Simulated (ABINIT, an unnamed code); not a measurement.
# Converging GW for K2NaAlH6 (Fm-3m) in ABINIT

Aim: raise bands and screening cutoff together for K2NaAlH6 (Fm-3m) and follow gap and time.

Method: LDA and many-body steps on it, plane waves, in ABINIT 10.8.3.

Report form: the programs' logs are mostly left out.

## 1. The structure

It takes space group Fm-3m (No. 225, cubic). The conventional cell has a = 8.028 Å, b = 8.028 Å, c = 8.028 Å, α = 90.00°, β = 90.00°, γ = 90.00°. Nearest to K lie 12 H at 2.85 Å. Nearest to Na lie 6 H at 2.25 Å. Nearest to Al lie 6 H at 1.76 Å. H has 1 Al at 1.76 Å and 1 Na at 2.25 Å and 4 H at 2.49 Å and 4 K at 2.85 Å nearest. Farther neighbours are not listed.

Coordinates:

```cif
data_structure
_symmetry_space_group_name_H-M 'Fm-3m'
_symmetry_Int_Tables_number 225
_cell_length_a 8.0281
_cell_length_b 8.0281
_cell_length_c 8.0281
_cell_angle_alpha 90.000
_cell_angle_beta 90.000
_cell_angle_gamma 90.000
_cell_volume 517.41
loop_
_atom_site_label
_atom_site_type_symbol
_atom_site_symmetry_multiplicity
_atom_site_Wyckoff_symbol
_atom_site_fract_x
_atom_site_fract_y
_atom_site_fract_z
_atom_site_occupancy
K1 K 8 c 0.25000 0.75000 0.75000 1
Na1 Na 4 b 0.50000 0.00000 0.00000 1
Al1 Al 4 a 0.00000 0.00000 0.00000 1
H1 H 24 e 0.50000 0.71953 0.00000 1
```

The cell and positions are those that the Materials Project relaxed with its own functionals (PBE, PBE+U or r2SCAN), kept fixed.

## 2. Empty states on the mesh, 2×2×2 mesh, 250 bands

This step: ABINIT 10.8.3; DFT, LDA, plane waves, norm-conserving pseudopotentials.

The sums over transitions need many empty states on a uniform mesh; this step solves for them.

The input, run.abi:

```
acell 3*1.0 Angstrom
rprim 
  0.000000000000 4.014033150000 4.014033150000
  4.014033150000 0.000000000000 4.014033150000
  4.014033150000 4.014033150000 0.000000000000
ntypat 4
znucl 19 11 13 1
natom 10
typat 1 1 2 3 4 4 4 4 4 4
xred 
  0.250000000000 0.250000000000 0.250000000000
  0.750000000000 0.750000000000 0.750000000000
  0.500000000000 0.500000000000 0.500000000000
  0.000000000000 0.000000000000 0.000000000000
  0.219525020000 0.780474980000 0.219525020000
  0.219525020000 0.780474980000 0.780474980000
  0.780474980000 0.219525020000 0.780474980000
  0.780474980000 0.219525020000 0.219525020000
  0.780474980000 0.780474980000 0.219525020000
  0.219525020000 0.219525020000 0.780474980000
pp_dirpath "pseudos"
pseudos "K.upf, Na.upf, Al.upf, H.upf"
ecut 38
ngkpt 2 2 2
nshiftk 1
shiftk 0 0 0
kptopt 1
chksymbreak 0
iscf -2
irdden 1
istwfk *1
nband 250
nbdbuf 22
tolwfr 1e-09
nstep 60
prtvol 0
indata_prefix "in"
outdata_prefix "out"
tmpdata_prefix "tmp"
```

Launch:

```sh
OMP_NUM_THREADS=1 mpirun -n 4 abinit run.abi > log
```

The job ended after 2 min (4 MPI ranks of Arm Neoverse V2, shared host; peak memory 0.5 GiB; 7.9 min of CPU time).

Numbers from this step:

```yaml
gap: 2.023 eV
k_of_the_valence_top: 0.5, 0.5, 0
k_of_the_conduction_bottom: 0, 0, 0
least_direct_gap: 2.510 eV
k_points_computed: 3
lowest_point_of_the_top_converged_band_above_the_valence_top: 72.1956 eV
```

On this mesh the gap is 2.023 eV.

The density comes from a self-consistent run that is not shown.

## 3. Screening, 2×2×2 mesh, 44 bands, screening to 62.6 eV

The RPA dielectric matrix is built and inverted for each q.

This step: RPA screening on LDA, plane waves, norm-conserving pseudopotentials.

run.abi, as its differences from that of step 2:

```diff
@@ -28,10 +28,11 @@
 chksymbreak 0
-iscf -2
-irdden 1
 istwfk *1
-nband 250
-nbdbuf 22
-tolwfr 1e-09
-nstep 60
-prtvol 0
+occopt 1
+irdwfk 1
+optdriver 3
+nband 44
+ecuteps 2.3
+inclvkb 2
+awtr 1
+symchi 1
 indata_prefix "in"
```

The job ended after 6.6 s (4 MPI ranks; peak memory 0.89 GiB).

Numbers from this step:

* ε∞ with local fields, on this mesh, along the program's q direction: 3.747
* the same without local fields: 4.274
* plasma frequency: 19.59 eV
* plane waves in the screening matrix: 137

Local fields lower ε∞ by 12 %. On a Γ-centred mesh this coarse the value itself is usually too large, while a short band sum pulls it down.

## 4. 44 bands, 62.6 eV

The self-energy is evaluated for the states that the input lists, and the levels follow from it, in one-shot runs by the linearised quasiparticle equation.

This step: G0W0 on LDA, plane waves, norm-conserving pseudopotentials.

run.abi, as its differences from that of step 3:

```diff
@@ -31,8 +31,17 @@
 irdwfk 1
-optdriver 3
+optdriver 4
 nband 44
+gwcalctyp 0
+ecutsigx 38
+symsigma 1
+nkptgw 2
+kptgw 
+  0.5000000000 0.5000000000 0.0000000000
+  0.0000000000 0.0000000000 0.0000000000
+bdgw 
+  17 21
+  17 22
 ecuteps 2.3
-inclvkb 2
-awtr 1
-symchi 1
+irdscr 1
+ppmodel 1
 indata_prefix "in"
```

Elapsed: 4.5 s, on 4 MPI ranks; peak memory 0.88 GiB; 18 s of CPU time.

This step gave:

| Property | Result |
| --- | --- |
| G0W0 gap on the points computed | 4.186 eV |
| starting gap on the mesh | 2.023 eV |
| k of the valence top | 0.5, 0.5, 0 |
| k of the conduction bottom | 0, 0, 0 |
| Z at the valence top | 0.811 |
| Z at the conduction bottom | 0.841 |
| least direct G0W0 gap on the computed points | 4.661 eV |

The gap on the mesh goes from 2.02 eV to 4.19 eV, a correction of +2.16 eV.

## 5. Screening, 2×2×2 mesh, 103 bands, screening to 114.3 eV

This step: RPA screening on LDA, plane waves, norm-conserving pseudopotentials.

run.abi, as its differences from that of step 4:

```diff
@@ -31,17 +31,8 @@
 irdwfk 1
-optdriver 4
-nband 44
-gwcalctyp 0
-ecutsigx 38
-symsigma 1
-nkptgw 2
-kptgw 
-  0.5000000000 0.5000000000 0.0000000000
-  0.0000000000 0.0000000000 0.0000000000
-bdgw 
-  17 21
-  17 22
-ecuteps 2.3
-irdscr 1
-ppmodel 1
+optdriver 3
+nband 103
+ecuteps 4.2
+inclvkb 2
+awtr 1
+symchi 1
 indata_prefix "in"
```

It took 14 s on 4 MPI ranks; peak memory 1.4 GiB; 56 s of CPU time.

This step gave:

```
ε∞ with local fields, on this mesh, along the program's q direction : 3.772
the same without local fields                                       : 4.313
plasma frequency                                                    : 19.59 eV
plane waves in the screening matrix                                 : 339
```

## 6. 103 bands, 114.3 eV

This step: G0W0 on LDA, plane waves, norm-conserving pseudopotentials.

run.abi, as its differences from that of step 5:

```diff
@@ -31,8 +31,17 @@
 irdwfk 1
-optdriver 3
+optdriver 4
 nband 103
+gwcalctyp 0
+ecutsigx 38
+symsigma 1
+nkptgw 2
+kptgw 
+  0.5000000000 0.5000000000 0.0000000000
+  0.0000000000 0.0000000000 0.0000000000
+bdgw 
+  17 21
+  17 22
 ecuteps 4.2
-inclvkb 2
-awtr 1
-symchi 1
+irdscr 1
+ppmodel 1
 indata_prefix "in"
```

Run time: 8.7 s. Hardware: 4 MPI ranks; peak memory 1 GiB.

Numbers from this step:

* G0W0 gap on the points computed: 4.179 eV
* starting gap on the mesh: 2.023 eV
* k of the valence top: 0.5, 0.5, 0
* k of the conduction bottom: 0, 0, 0
* Z at the valence top: 0.8
* Z at the conduction bottom: 0.832
* least direct G0W0 gap on the computed points: 4.628 eV

Against G0W0 in ABINIT (2×2×2 mesh, 44 bands, screening to 62.6 eV, Godby-Needs plasmon pole), the gap moves by −0.007 eV.

## 7. Screening, 2×2×2 mesh, 228 bands, screening to 176.9 eV

This step: RPA screening on LDA, plane waves, norm-conserving pseudopotentials.

run.abi, as its differences from that of step 6:

```diff
@@ -31,17 +31,8 @@
 irdwfk 1
-optdriver 4
-nband 103
-gwcalctyp 0
-ecutsigx 38
-symsigma 1
-nkptgw 2
-kptgw 
-  0.5000000000 0.5000000000 0.0000000000
-  0.0000000000 0.0000000000 0.0000000000
-bdgw 
-  17 21
-  17 22
-ecuteps 4.2
-irdscr 1
-ppmodel 1
+optdriver 3
+nband 228
+ecuteps 6.5
+inclvkb 2
+awtr 1
+symchi 1
 indata_prefix "in"
```

Wall time 40 s (4 MPI ranks); peak memory 2.2 GiB.

This step gave:

```yaml
eps_infinity_with_local_fields_on_this_mesh_along_the_program_s_q_direction: 3.791
the_same_without_local_fields: 4.321
plasma_frequency: 19.59 eV
plane_waves_in_the_screening_matrix: 701
```

## 8. 228 bands, 176.9 eV

This step: G0W0 on LDA, plane waves, norm-conserving pseudopotentials.

run.abi, as its differences from that of step 7:

```diff
@@ -31,8 +31,17 @@
 irdwfk 1
-optdriver 3
+optdriver 4
 nband 228
+gwcalctyp 0
+ecutsigx 38
+symsigma 1
+nkptgw 2
+kptgw 
+  0.5000000000 0.5000000000 0.0000000000
+  0.0000000000 0.0000000000 0.0000000000
+bdgw 
+  17 21
+  17 22
 ecuteps 6.5
-inclvkb 2
-awtr 1
-symchi 1
+irdscr 1
+ppmodel 1
 indata_prefix "in"
```

Run time: 45 s. Hardware: 4 MPI ranks; peak memory 2.1 GiB; 3 min of CPU time.

This step gave:

| Quantity | Value |
| --- | --- |
| G0W0 gap on the points computed | 4.277 eV |
| starting gap on the mesh | 2.023 eV |
| k of the valence top | 0.5, 0.5, 0 |
| k of the conduction bottom | 0, 0, 0 |
| least direct G0W0 gap on the computed points | 4.702 eV |

Against G0W0 in ABINIT (2×2×2 mesh, 103 bands, screening to 114.3 eV, Godby-Needs plasmon pole), the gap moves by +0.098 eV.

## 9. Side by side

Times are wall times on 4 MPI ranks of Arm Neoverse V2, shared host, good to a factor of about two. A run's time includes the screening step that it read.

```
                run   mesh  bands  screening cutoff (eV)  DFT gap (eV)  gap on the mesh (eV)  direct (eV)  ε∞ used  time
  44 bands, 62.6 eV  2×2×2     44                   62.6         2.023                 4.186        4.661     3.75  11 s
103 bands, 114.3 eV  2×2×2    103                  114.3         2.023                 4.179        4.628     3.77  23 s
228 bands, 176.9 eV  2×2×2    228                  176.9         2.023                 4.277        4.702     3.79  85 s
```

## 10. Results

```json
{"44 bands, 62.6 eV": "4.186 eV", "103 bands, 114.3 eV": "4.179 eV", "228 bands, 176.9 eV": "4.277 eV", "known limits": "not at the basis limit; coarse k mesh"}
```

**Reading.** From the first rung to the last the gap moves by +0.09 eV for 7.7 times the time. The gap turns back along the series, so no limit is drawn from it. In the G0W0 runs levels were corrected at 2 k points alone, so a gap called «on the mesh» is the least over those, and an edge elsewhere would be missed. The 2×2×2 mesh is coarse for this cell, which bears on the long-range parts of exchange and screening.

[Paths, hosts, dates, memory and timing lines, banners, echoed tables and standing remarks are left out of the program output.]

[Logs are printed without paths, hosts, clocks, repeated set-up lines and the standing remarks that a program may print on its own settings, such as how far it seeks lower states.]

[Runs of the session that timed out or met a known fault of the program may be left out.]

[Hosts, paths, dates, database ids (printed as entryN), source tags and the programs' standing remarks are cut or masked in the printed files.]

[G0W0 gaps are taken among the corrected bands and points alone; a level outside them can change the order at an edge.]

[Where the unnamed code stands beside ABINIT at settings called matched, ABINIT's density can come from a denser mesh and the files from another edition; pairs whose starting gaps differed by over 0.03 eV were left out, so agreement reads better than it is.]
